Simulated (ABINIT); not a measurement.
Two runs on MgO (Fm-3m).

```xyz
2
Lattice="0.0000 2.0970 2.0970 2.0970 0.0000 2.0970 2.0970 2.0970 0.0000" Properties=species:S:1:pos:R:3 pbc="T T T"
Mg    0.0000    0.0000    0.0000
O     2.0970    2.0970    2.0970
```

The cell and positions are those that the Materials Project relaxed with its own functionals (PBE, PBE+U or r2SCAN), kept fixed.

The first (ABINIT, G0W0 on PBE, norm-conserving files, 6×6×6 mesh, 109 bands, screening to 244.9 eV, Godby-Needs plasmon pole) moved the gap on the mesh from 4.89 eV to 7.22 eV.

**Question.** What gap does the second give (ABINIT, G0W0 on PBE, norm-conserving files, 6×6×6 mesh, 109 bands, screening to 244.9 eV, contour deformation)?

7.21 eV, that is −0.02 eV from the first. These two treatments agree here; that need not hold for other pole counts or grids.

Measured cost of this study's runs, whether or not they are used above (ABINIT, PBE, MgO, 2 atoms, cutoff 38 Ha), all on 8 MPI ranks of Arm Neoverse V2, shared host:

| run | k-mesh | bands | screening cutoff | frequencies | wall time |
| --- | --- | --- | --- | --- | --- |
| SCF | 8×8×8 | – | – | – | 2.9 s |
| states at fixed density | 6×6×6 | 117 | – | – | 5.5 s |
| screening | 6×6×6 | 109 | 9 Ha | plasmon pole | 33 s |
| G0W0 self-energy | 6×6×6 | 109 | 9 Ha | plasmon pole | 5.2 min |
| screening | 6×6×6 | 109 | 9 Ha | – | 59 s |
| G0W0 self-energy | 6×6×6 | 109 | 9 Ha | contour deformation | 3.2 min |

Each time is that of one step. Some steps read the files of earlier runs, which need not all be listed here.

[Paths, hosts, dates, memory and timing lines, banners, echoed tables and standing remarks are left out of the program output.]

[Logs are printed without paths, hosts, clocks, repeated set-up lines and the standing remarks that a program may print on its own settings, such as how far it seeks lower states.]

[Runs of the session that timed out or met a known fault of the program may be left out.]

[Hosts, paths, dates, database ids (printed as entryN), source tags and the programs' standing remarks are cut or masked in the printed files.]

[G0W0 gaps are taken among the corrected bands and points alone; a level outside them can change the order at an edge.]

[Where the unnamed code stands beside ABINIT at settings called matched, ABINIT's density can come from a denser mesh and the files from another edition; pairs whose starting gaps differed by over 0.03 eV were left out, so agreement reads better than it is.]
